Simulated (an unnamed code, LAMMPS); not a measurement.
## A ladder of settings on Zn39S26Se13 with crystalline order left by the classical run (78 atoms)

One fixed geometry of Zn39S26Se13 with crystalline order left by the classical run (78 atoms) is solved on a ladder of settings. A setting counts as converged where the r.m.s. difference of forces stays under 1 % of the r.m.s. force.

Method: Kohn-Sham DFT, PBE, PAW (set soft_2, large core), plane waves, in the unnamed code.

## Step 1: The structure

The cell holds 78 atoms: 39 Zn, 26 S and 13 Se. Its edges and angles: a = 11.800 Å, b = 11.800 Å, c = 11.800 Å, α = 90.0°, β = 90.0°, γ = 90.0°. 78 atoms (39 Zn, 26 S, 13 Se) placed at random at 4.46 g/cm³, melted at 2500 K for 10 ps at fixed volume with the Stillinger-Weber II-VI potential (Zhou et al., Phys. Rev. B 88, 085309 (2013)). Quenched from 2500 K to 300 K at 10 K/ps and fixed volume, held 5 ps, then minimised at fixed cell.

Before any run, some limits are plain. The quench rate of 10 K/ps far exceeds what a furnace or splat quench reaches, so expect more defects and frozen-in strain than in a real sample. The network of bonds at the start is that of the classical potential that made the cell, and needn't be the one that DFT or experiment would give. Only the Γ point is sampled in the main run, in a cell whose shortest periodic width is 12 Å.

## Step 2: How the cell was made

A classical potential makes the cell.

This step: classical MD, Stillinger-Weber II-VI potential (Zhou et al., Phys. Rev. B 88, 085309 (2013)) (LAMMPS 22 Jul 2025 - Update 4).

The input, in.lmp:

```
# melt-quench of Zn39S26Se13
units metal
atom_style atomic
boundary p p p
region box block 0 11.8000 0 11.8000 0 11.8000
create_box 3 box
mass 1 65.3800   # Zn
mass 2 32.0600   # S
mass 3 78.9710   # Se
create_atoms 1 random 39 426335 NULL overlap 1.99 maxtry 2000
create_atoms 2 random 26 426342 NULL overlap 1.99 maxtry 2000
create_atoms 3 random 13 426349 NULL overlap 1.99 maxtry 2000
pair_style sw
pair_coeff * * CdTeZnSeHgS0.sw Zn S Se
neigh_modify delay 0 every 1 check yes
thermo_style custom step time temp pe press density
thermo_modify norm yes
timestep 0.001
thermo 100
min_style cg
minimize 1e-4 1e-4 200 2000
reset_timestep 0
velocity all create 2500 426336 mom yes dist gaussian
fix lim all nve/limit 0.05
fix lan all langevin 2500 2500 0.1 426337 zero yes
thermo 500
run 1000 post no
unfix lim
unfix lan
thermo 1666
fix md all nvt temp 2500 2500 0.1
run 10000 post no
unfix md
thermo 22000
fix md all nvt temp 2500 300 0.1
run 220000 post no
unfix md
thermo 2500
fix md all nvt temp 300 300 0.1
run 5000 post no
unfix md
thermo 100
min_style cg
minimize 0 1e-3 2000 20000
write_dump all custom glass.dump id type xs ys zs modify sort id
```

Started as:

```
> lmp -in in.lmp -log none -nocite
```

Numbers of over 12 decimals in the logs are rounded to 6 here.

The program printed:

```text
LAMMPS (22 Jul 2025 - Update 4)
Created orthogonal box = (0 0 0) to (11.8 11.8 11.8)
Created 39 atoms
Created 26 atoms
Created 13 atoms
   Step          Time           Temp          PotEng         Press         Density
         0   0              0              0.73615116     716121.83      4.4569927
       100   0.1            0             -2.3944692      5857.0254      4.4569927
       129   0.129          0             -2.4273456      10007.868      4.4569927
Minimization stats:
  Stopping criterion = energy tolerance
  Energy initial, next-to-last, final =
[... 35 lines left out ...]
    235000   235            332.90283     -2.8165708      11300.708      4.4569927
    236000   236            295.9364      -2.8152726      11082.866      4.4569927
   Step          Time           Temp          PotEng         Press         Density
    236000   236            295.9364      -2.8152726      11082.866      4.4569927
    236028   236.028        295.9364      -2.8577105      10408.737      4.4569927
Minimization stats:
  Stopping criterion = force tolerance
  Energy initial, next-to-last, final =
     -2.81527261151845  -2.85771049657589  -2.85771049716729
  Force two-norm initial, final = 9.8290056 0.00072136077
  Iterations, force evaluations = 28 56
```

## Step 3: Plane-wave single point

The first run fixes the reference, at a cutoff of 420 eV.

The input, input.yaml:

```yaml
crystal:
  lattice:
    - [11.8, 0.0, 0.0]
    - [0.0, 11.8, 0.0]
    - [0.0, 0.0, 11.8]
  atoms:
    - { symbol: Zn, position: [0.15999, 0.40759, 0.35249] }
    - { symbol: Zn, position: [0.34994, 0.40203, 0.93453] }
    - { symbol: Zn, position: [0.56248, 0.65616, 0.03712] }
    - { symbol: Zn, position: [0.86577, 0.15397, 0.94487] }
    - { symbol: Zn, position: [0.25076, 0.65126, 0.14125] }
    - { symbol: Zn, position: [0.75094, 0.1541, 0.63671] }
    - { symbol: Zn, position: [0.95966, 0.15132, 0.23914] }
    - { symbol: Zn, position: [0.95884, 0.89636, 0.73894] }
    - { symbol: Zn, position: [0.6577, 0.65903, 0.34263] }
    - { symbol: Zn, position: [0.44614, 0.64852, 0.73116] }
    - { symbol: Zn, position: [0.24632, 0.16204, 0.14334] }
    - { symbol: Zn, position: [0.55866, 0.90673, 0.53781] }
    - { symbol: Zn, position: [0.6579, 0.15761, 0.34079] }
    - { symbol: Zn, position: [0.05857, 0.64612, 0.54698] }
    - { symbol: Zn, position: [0.06161, 0.40501, 0.04917] }
    - { symbol: Zn, position: [0.66294, 0.4024, 0.83172] }
    - { symbol: Zn, position: [0.1482, 0.90171, 0.33568] }
    - { symbol: Zn, position: [0.85719, 0.90261, 0.44376] }
    - { symbol: Zn, position: [0.44993, 0.16154, 0.73747] }
    - { symbol: Zn, position: [0.26562, 0.90476, 0.64064] }
    - { symbol: Zn, position: [0.46112, 0.90625, 0.24469] }
    - { symbol: Zn, position: [0.06586, 0.15735, 0.53173] }
    - { symbol: Zn, position: [0.54272, 0.40135, 0.5413] }
    - { symbol: Zn, position: [0.65798, 0.89961, 0.84682] }
    - { symbol: Zn, position: [0.85968, 0.4037, 0.43707] }
    - { symbol: Zn, position: [0.75644, 0.90375, 0.14473] }
    - { symbol: Zn, position: [0.35339, 0.89976, 0.93662] }
    - { symbol: Zn, position: [0.95528, 0.65309, 0.24467] }
    - { symbol: Zn, position: [0.36131, 0.6495, 0.43978] }
    - { symbol: Zn, position: [0.97034, 0.40408, 0.74488] }
    - { symbol: Zn, position: [0.86062, 0.65068, 0.94352] }
    - { symbol: Zn, position: [0.7642, 0.64952, 0.64688] }
    - { symbol: Zn, position: [0.44982, 0.40197, 0.24011] }
    - { symbol: Zn, position: [0.04951, 0.89899, 0.03863] }
    - { symbol: Zn, position: [0.55068, 0.15681, 0.0489] }
    - { symbol: Zn, position: [0.76516, 0.40387, 0.14338] }
    - { symbol: Zn, position: [0.16078, 0.16455, 0.83645] }
    - { symbol: Zn, position: [0.15656, 0.64781, 0.83619] }
    - { symbol: Zn, position: [0.35565, 0.15987, 0.44686] }
    - { symbol: S, position: [0.60912, 0.03082, 0.19398] }
    - { symbol: S, position: [0.01334, 0.28282, 0.89746] }
    - { symbol: S, position: [0.80798, 0.78041, 0.2937] }
    - { symbol: S, position: [0.00354, 0.02831, 0.38916] }
    - { symbol: S, position: [0.50454, 0.27868, 0.38855] }
    - { symbol: S, position: [0.60178, 0.27848, 0.68618] }
    - { symbol: S, position: [0.81777, 0.52516, 0.79406] }
    - { symbol: S, position: [0.81102, 0.27682, 0.29039] }
    - { symbol: S, position: [0.21814, 0.2945, 0.51311] }
    - { symbol: S, position: [0.91237, 0.52976, 0.09382] }
    - { symbol: S, position: [0.9094, 0.77353, 0.59025] }
    - { symbol: S, position: [0.00855, 0.52989, 0.3936] }
    - { symbol: S, position: [0.41187, 0.03241, 0.58996] }
    - { symbol: S, position: [0.30423, 0.52946, 0.29077] }
    - { symbol: S, position: [0.37994, 0.51447, 0.59161] }
    - { symbol: S, position: [0.50841, 0.77991, 0.3921] }
    - { symbol: S, position: [0.90505, 0.02591, 0.09392] }
    - { symbol: S, position: [0.00778, 0.7728, 0.88823] }
    - { symbol: S, position: [0.29851, 0.29651, 0.76627] }
    - { symbol: S, position: [0.13202, 0.51374, 0.68473] }
    - { symbol: S, position: [0.39797, 0.28135, 0.08958] }
    - { symbol: S, position: [0.71425, 0.7781, 0.99484] }
    - { symbol: S, position: [0.30307, 0.77564, 0.78866] }
    - { symbol: S, position: [0.10058, 0.77602, 0.18732] }
    - { symbol: S, position: [0.70751, 0.02943, 0.48695] }
    - { symbol: S, position: [0.20514, 0.52895, 0.98953] }
    - { symbol: Se, position: [0.50471, 0.03234, 0.89141] }
    - { symbol: Se, position: [0.60609, 0.77473, 0.69056] }
    - { symbol: Se, position: [0.70293, 0.52593, 0.49421] }
    - { symbol: Se, position: [0.10937, 0.02979, 0.68725] }
    - { symbol: Se, position: [0.40665, 0.77799, 0.09226] }
    - { symbol: Se, position: [0.91032, 0.27802, 0.59169] }
    - { symbol: Se, position: [0.20272, 0.03013, 0.99003] }
    - { symbol: Se, position: [0.60729, 0.52743, 0.19079] }
    - { symbol: Se, position: [0.30317, 0.0311, 0.29276] }
    - { symbol: Se, position: [0.20742, 0.77769, 0.48916] }
    - { symbol: Se, position: [0.80834, 0.02896, 0.79078] }
    - { symbol: Se, position: [0.70787, 0.27832, 0.99061] }
    - { symbol: Se, position: [0.50728, 0.52711, 0.88543] }
kpoints:
  mp_grid: { grid: [1, 1, 1] }
hamiltonian:
  xc: pbe
  pseudopotentials: { kind: paw, core: large }
scf:
  occupations: { method: gaussian, width: 0.05 }
output:
  forces: true
  stress: true
  populations: intrinsic
  dos:
    method: { smearing: { sigma: 0.1 } }
    de: 0.1
    projected: { site_lists: { S: [S], Se: [Se], Zn: [Zn] } }
  eigenvalues: true
  write_density: true
  write_potential: true
  volumetric_format: npy
  elf: true
```

Started as:

```
> dft run input.yaml --threads 8 --pin off --max-ram 15872MiB --backend cpu --events-out ev --progress --plain --runs-dir out
```

The program printed:

```text
Engine: dft, aarch64-unknown-linux-gnu
Pseudopotentials: kind: paw
Pseudopotential: Zn, paw, valence charge 12, recommended cutoff 420 eV (normal), Zn.paw
Pseudopotential: S, paw, valence charge 6, recommended cutoff 420 eV (normal), S.paw
Pseudopotential: Se, paw, valence charge 6, recommended cutoff 420 eV (normal), Se.paw#standard-large-core
[... 5 lines on functional and potentials left out ...]
Crystal: 78 atoms, lattice volume = 1643.032 Å³
Basis set: ecut = 420 eV, 31967 PW (Γ), exchange–correlation on 160×160×160 points (8 copies of the dense FFT grid, shifted against one another)
Bands: 429, of which v1, the nominal top of the filled ones, is band 351 counted from 1 (350 counted from 0)
Symmetry: 1 space group operations
Space group: P1 (ITA 1), of the structure as read, at distance tolerance 1.2e-4 Å
k-points: 1
[... 7 lines on functional and potentials left out ...]
Initial density: superposition of atomic densities (chi_scale 0.1, normalization cell, long waves kept (reshape's long-wave potential 0.24 eV rms))
Initial wavefunctions: pseudopotential atomic-orbital guess
Functional: x = pbe(κ = 0.804, μ = 0.219515), c = pbe(β = 0.066725)
SCF iter   1: F=—  HF=-186468.757457 eV  |F-HF|=—  |Δ(HF+E_count)|=         —  Δρ=3.76e-2  dr2=1.54e1  ethr=3.10e-3  ⟨swp⟩=8.0  Hψ=2046  notcnv=0  defer=47
preconditioner: auto → Resta (q_TF=auto, 2.368 Å⁻¹)  ε∞=6.2  [insulator: Δε(μ)=0.220 eV  Ē_g=10.691 eV  σ=0.050 eV  W_gap=1.00  n_scr=364 (ndim 8)  ℏωp=24.3 eV  f_vac=0.002  D(μ)=0.36/eV (n_scr^D=0)  ε∞_Penn≈6.2]
SCF iter   2: F=—  HF=-186465.757403 eV  |F-HF|=—  |Δ(HF+E_count)|=    3.00e0  Δρ=1.58e-2  dr2=5.45e0  ethr=2.19e-3  ⟨swp⟩=2.0  Hψ=811  notcnv=0  defer=73
preconditioner: auto → Kerker (q_TF=auto, 2.368 Å⁻¹)  [metal: Δε(μ)=0.047 eV  Ē_g=10.343 eV  σ=0.050 eV  W_gap=0.49  n_scr=364 (ndim 8)  ℏωp=24.3 eV  f_vac=0.001  D(μ)=36.34/eV (n_scr^D=250)]
SCF iter   3: F=—  HF=-186465.100386 eV  |F-HF|=—  |Δ(HF+E_count)|=   6.57e-1  Δρ=1.09e-2  dr2=1.70e0  ethr=7.76e-4  ⟨swp⟩=3.0  Hψ=685  notcnv=0  defer=73
SCF iter   4: F=—  HF=-186464.951919 eV  |F-HF|=—  |Δ(HF+E_count)|=   1.48e-1  Δρ=4.09e-3  dr2=1.10e0  ethr=2.43e-4  ⟨swp⟩=2.0  Hψ=735  notcnv=0  defer=73
SCF iter   5: F=—  HF=-186464.996679 eV  |F-HF|=—  |Δ(HF+E_count)|=   4.48e-2  Δρ=3.59e-3  dr2=1.55e-1  ethr=1.56e-4  ⟨swp⟩=2.0  Hψ=673  notcnv=0  defer=73
SCF iter   6: F=—  HF=-186464.951740 eV  |F-HF|=—  |Δ(HF+E_count)|=   4.49e-2  Δρ=9.62e-4  dr2=3.19e-2  ethr=2.21e-5  ⟨swp⟩=2.0  Hψ=811  notcnv=0  defer=73
SCF iter   7: F=—  HF=-186464.958909 eV  |F-HF|=—  |Δ(HF+E_count)|=   7.17e-3  Δρ=6.90e-4  dr2=2.70e-2  ethr=4.54e-6  ⟨swp⟩=2.0  Hψ=672  notcnv=0  defer=73
SCF iter   8: F=—  HF=-186464.958541 eV  |F-HF|=—  |Δ(HF+E_count)|=   3.68e-4  Δρ=5.27e-4  dr2=2.70e-2  ethr=3.84e-6  ⟨swp⟩=2.0  Hψ=531  notcnv=0  defer=73
SCF iter   9: F=—  HF=-186464.957858 eV  |F-HF|=—  |Δ(HF+E_count)|=   6.84e-4  Δρ=2.49e-4  dr2=5.65e-3  ethr=3.84e-6  ⟨swp⟩=1.0  Hψ=356  notcnv=0  defer=73
SCF iter  10: F=—  HF=-186464.957698 eV  |F-HF|=—  |Δ(HF+E_count)|=   1.59e-4  Δρ=1.10e-4  dr2=8.61e-4  ethr=8.05e-7  ⟨swp⟩=2.0  Hψ=669  notcnv=0  defer=73
SCF iter  11: F=—  HF=-186464.957692 eV  |F-HF|=—  |Δ(HF+E_count)|=   5.98e-6  Δρ=8.65e-5  dr2=5.67e-4  ethr=1.23e-7  ⟨swp⟩=2.0  Hψ=669  notcnv=0  defer=73
SCF iter  12: F=—  HF=-186464.957618 eV  |F-HF|=—  |Δ(HF+E_count)|=   7.49e-5  Δρ=4.05e-5  dr2=1.13e-4  ethr=8.08e-8  ⟨swp⟩=2.0  Hψ=669  notcnv=0  defer=73
SCF iter  13: F=—  HF=-186464.957626 eV  |F-HF|=—  |Δ(HF+E_count)|=   8.64e-6  Δρ=4.05e-5  dr2=3.93e-5  ethr=1.60e-8  ⟨swp⟩=2.0  Hψ=669  notcnv=0  defer=73
SCF iter  14: F=—  HF=-186464.957522 eV  |F-HF|=—  |Δ(HF+E_count)|=   1.05e-4  Δρ=4.08e-5  dr2=3.21e-5  ethr=5.60e-9  ⟨swp⟩=4.0  Hψ=1034  notcnv=0  defer=73
SCF iter  15: F=—  HF=-186464.957510 eV  |F-HF|=—  |Δ(HF+E_count)|=   1.17e-5  Δρ=1.45e-5  dr2=9.53e-6  ethr=4.57e-9  ⟨swp⟩=2.0  Hψ=669  notcnv=0  defer=73
SCF iter  16: F=—  HF=-186464.957509 eV  |F-HF|=—  |Δ(HF+E_count)|=   1.30e-6  Δρ=5.40e-6  dr2=3.65e-6  ethr=1.36e-9  ⟨swp⟩=2.0  Hψ=668  notcnv=0  defer=73
SCF iter  17: F=—  HF=-186464.957508 eV  |F-HF|=—  |Δ(HF+E_count)|=   3.17e-7  Δρ=4.10e-6  dr2=1.31e-6  ethr=5.20e-10  ⟨swp⟩=2.0  Hψ=669  notcnv=0  defer=73
SCF iter  18: F=—  HF=-186464.957508 eV  |F-HF|=—  |Δ(HF+E_count)|=   1.98e-9  Δρ=3.73e-6  dr2=5.13e-7  ethr=1.87e-10  ⟨swp⟩=2.0  Hψ=669  notcnv=0  defer=73
SCF iter  19: F=—  HF=-186464.957508 eV  |F-HF|=—  |Δ(HF+E_count)|=   1.20e-8  Δρ=3.52e-6  dr2=3.08e-7  ethr=7.31e-11  ⟨swp⟩=2.0  Hψ=668  notcnv=0  defer=73
SCF iter  20: F=-186464.957508 eV  HF=-186464.957508 eV  |F-HF|=5.31e-8  |Δ(HF+E_count)|=   6.50e-8  Δρ=1.13e-6  dr2=8.33e-8  ethr=1.42e-11  ⟨swp⟩=20.0  Hψ=4891  notcnv=0
SCF 1 converged in 20 iterations: F = -186464.957508 eV  dr2 = 8.33e-8
  greatest PAW one-centre occupation: 0.985 electrons in one spin orbital (limit 2), on the Zn atom at site 10 (counted from 0), in its partial waves of l = 2
SCF converged after 20 iterations
Free energy (F): -186464.957508 eV
Harris-Foulkes:  -186464.957508 eV  (|F-HF|=5.31e-8)
Internal energy: -186464.907173 eV  (E = F + TS)
E sigma→0 (E₀):  -186464.932341 eV
Entropy (-TS):   -0.050335 eV (-0.645 meV/atom)
Fermi energy:    5.900403 eV
--- Per-component energies (eV) ---
  E_band       = -17.940244
  E_kinetic    = 9201.717221
  E_local      = -81298.831477  (includes V_loc(G=0)·N_el)
  E_nonlocal   = 25390.170907
  E_hartree    = 33892.603483
  E_xc         = -10349.222511
  E_vxc        = -5357.717421  (∫ρ·V_xc dr)
  E_paw        = -115563.860556  (= ΣΔE_a)
  E_vpaw       = -15738.477922  (= ΣTr[D̂ρ^β])
  E_aug_tail   = -0.013847  (compensation charges beyond the density's cutoff)
  E_ewald      = -47737.470394
  E_smearing   = -0.050335  (= −TS)
  E_closure    = -0.000000  (closes the sum)
  Σ components = -186464.957508   (vs F -186464.957508, Δ=0.00e0)
--- Forces (eV/Å), atoms counted from 1 ---
  atom   1  Zn     0.39203895    -0.07957504     0.97061645
  atom   2  Zn    -0.19405411    -0.37599453    -0.53679262
  atom   3  Zn     0.08982191     0.02208844    -0.14804063
  atom   4  Zn     0.10988273    -0.03518055    -0.00129010
  atom   5  Zn    -0.08296931    -0.13203678     0.04374615
  atom   6  Zn    -0.20823716     0.05903286    -0.08073408
  atom   7  Zn    -0.48617954    -0.36058663     0.24986348
  atom   8  Zn     0.07461830    -0.17062545    -0.04129813
  atom   9  Zn    -0.01893460     0.16010644     0.05384574
  atom  10  Zn    -0.36087145    -0.38960109    -0.55548982
  atom  11  Zn     0.48119428    -0.15195881    -0.13852276
  atom  12  Zn    -0.06990184     0.13736812    -0.03172002
  atom  13  Zn    -0.16767773    -0.11070119     0.07266265
  atom  14  Zn     0.22164756    -0.39273214     0.65001259
[...]
atom  77  Se     0.00836048     0.01192455     0.08928937
  atom  78  Se     0.10892722     0.01812196     0.10717991
  max |Σ_I F_I| component: 1.64e-5 eV/Å
--- Stress (GPa, compression-positive) ---
        2.367679       0.045228       0.050622
        0.045228      -2.299632       0.010470
        0.050622       0.010470       2.626110
  P = ⅓ Tr σ = 0.8981 GPa (8.981 kbar)
--- Band table (eV) ---
  k-point 0: bands = ["-7.6468", "-7.2476", "-7.2304", "-7.2123", [... 413 levels ...], "11.6918", "11.7067", "11.7330", "11.7584", "11.7822", "11.8142", "11.8268", "11.8455", "11.8546", "11.8801", "11.8904", "11.9126"]
--- intrinsic populations: 78 sites ---
  site symbol       q [e]
     0     Zn     10.9309
     1     Zn     10.7700
     2     Zn     10.7582
[...]
77     Se      7.2323
  spilling = 0.000000 (of n_electrons = 702.000000)
```

The job ended after 29 s (8 threads of Arm Neoverse V1, shared host; peak memory 2.3 GiB).

The program notes that potentials were chosen by core size.

The run gave:

| Quantity | Value |
| --- | --- |
| free energy | -186464.9575 eV |
| free energy per atom | -2390.5764 eV/atom |
| SCF cycles | 20 |
| pressure | 0.8981 GPa |
| r.m.s. force component | 0.2938 eV/Å |
| longest force | 1.684 eV/Å |
| Fermi energy | 5.9 eV |
| levels partly filled by over 2 per cent | 2 |

The r.m.s. force component of 0.29 eV/Å and the pressure of 0.90 GPa set the scale for the differences below.

(Continued in part 2 of 3.)

[Logs are printed without paths, hosts, clocks, repeated set-up lines and the standing remarks that a program may print on its own settings, such as how far it seeks lower states.]

[Hosts, paths, dates, database ids (printed as entryN), source tags and the programs' standing remarks are cut or masked in the printed files.]
